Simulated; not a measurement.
## Collinear magnetic orders of NaCrO2

Aim: find out whether NaCrO2 carries moments, and which collinear order costs least.

Program: an electronic-structure code. Level of theory: PBE with U = 3.5 eV on Cr d; plane-wave spin-polarised DFT, collinear, default PAW files, self-consistent single point. Results are calculated unless marked as measured.

### Step 1. Set-up

The structure is trigonal, space group R-3m (No. 166). Conventional cell: a = 2.991 Å, b = 2.991 Å, c = 15.762 Å, α = 90.00°, β = 90.00°, γ = 120.00°. Nearest to Na lie 6 O at 2.34 Å. Nearest to Cr lie 6 O at 2.02 Å. Nearest to O lie 3 Cr at 2.02 Å and 3 Na at 2.34 Å. Farther neighbours and most contacts between anions are not listed.

### Step 2. Start 1: ferro +

The density is converged from the given moments; the state reached depends on that start.

All moments start parallel, the simplest order.

input.yaml reads:

```yaml
crystal:
  lattice:
    - [1.4954021916, 0.8633708578, 5.2541103959]
    - [-1.4954021916, 0.8633708578, 5.2541103959]
    - [0.0, -1.7267417157, 5.2541103959]
  atoms:
    - { symbol: Na, position: [0.5, 0.5, 0.5] }
    - { symbol: Cr, position: [0.0, 0.0, 0.0], spin: 3.0 }
    - { symbol: O, position: [0.26719628, 0.26719628, 0.26719628] }
    - { symbol: O, position: [0.73280372, 0.73280372, 0.73280372] }
magnetization:
  spin_polarized: true
kpoints:
  mp_grid: { grid: [10, 10, 10] }
hamiltonian:
  xc: pbe
  hubbard: { sites: [{ species: Cr, l: d, u_eff: 3.5 }] }
scf:
  occupations: { method: fermi_dirac, width: 0.05 }
checkpoint:
  write: ground.run
  compress: false
  write_wavefunctions: false
  write_every: 100000
```

Run with:

```bash
> dft run input.yaml --threads 2 --pin off --max-ram 5120MiB --backend cpu --events-out ev --progress --plain --runs-dir out
```

Planned after this: run 2 (antiferro q=(0,0,1/2) +−); run 3 (antiferro q=(0,1/2,1/2) +−); run 4 (antiferro q=(1/2,1/2,1/2) +−); run 5 (ferro +); ranking; do the couplings give these energies?. Settings of the main run: cutoff 420 eV, 10×10×10 k-mesh, Fermi-Dirac occupations, smearing width 0.05 eV, start orbitals atoms.

In doubt: couplings from runs with rigid moments are approximate, which bears on exchange couplings and what follows from them.

Q: Predict the largest site moment in that state.

Of the runs that finished, the antiferromagnetic state from the start «antiferro q=(0,0,1/2) +−» lies lowest, with moments up to 2.46 μB, 0.16 meV a magnetic atom below the next, another antiferromagnetic state. The two lowest states lie so close that the mesh, the functional or spin–orbit coupling could swap them. The moments on Cr change by no more than 2 % between the orders, so they keep their size.

* lowest state found: antiferromagnetic (started as antiferro q=(0,0,1/2) +−)
* largest site moment in that state: 2.46 μB
* net moment a cell in that state: 0 μB
* next state: antiferromagnetic, 0.162 meV a magnetic atom higher

A coupling run on the lowest state with moments reads a negative rotation (-3.3 meV a cell at q = (0.33, -0.33, 0.00) of its cell, a point of a coarse mesh), so another order, collinear or not, may lie lower; for orders in the ranking the self-consistent energies outweigh this reading. The couplings rank the orders as the self-consistent runs do; the largest miss is 4.27 meV, on an order at 6.83 meV.

Measured cost of this study's runs, whether or not they are used above (PBE+U, spin-polarised, NaCrO2, cutoff 420 eV), all on 2 threads of Arm Neoverse V2, shared host:

| run | atoms | k-mesh | runs | wall time |
| --- | --- | --- | --- | --- |
| SCF | 4 | 10×10×10 | 2 | 12 to 26 s each |
| SCF | 8 | 10×10×5 | 1 | 14 s |
| SCF | 8 | 10×5×10 | 1 | 25 s |
| SCF | 8 | 5×10×10 | 1 | 26 s |
| SCF, exchange couplings and bands, from a saved state | 8 | 10×10×5 | 1 | 3.3 min |

Each time is that of one step. Some steps read the files of earlier runs, which need not all be listed here.

[Logs and program files are shortened in this print: banners, set-up blocks, solver, clock and traceback lines can be left out without a mark of their own.]

[Logs are printed without paths, hosts, clocks, repeated set-up lines and the standing remarks that a program may print on its own settings, such as how far it seeks lower states.]

[Hosts, paths, dates, database ids (printed as entryN), source tags and the programs' standing remarks are cut or masked in the printed files.]

[Where a cell is said to come from a database of computed structures, the database is the Materials Project.]
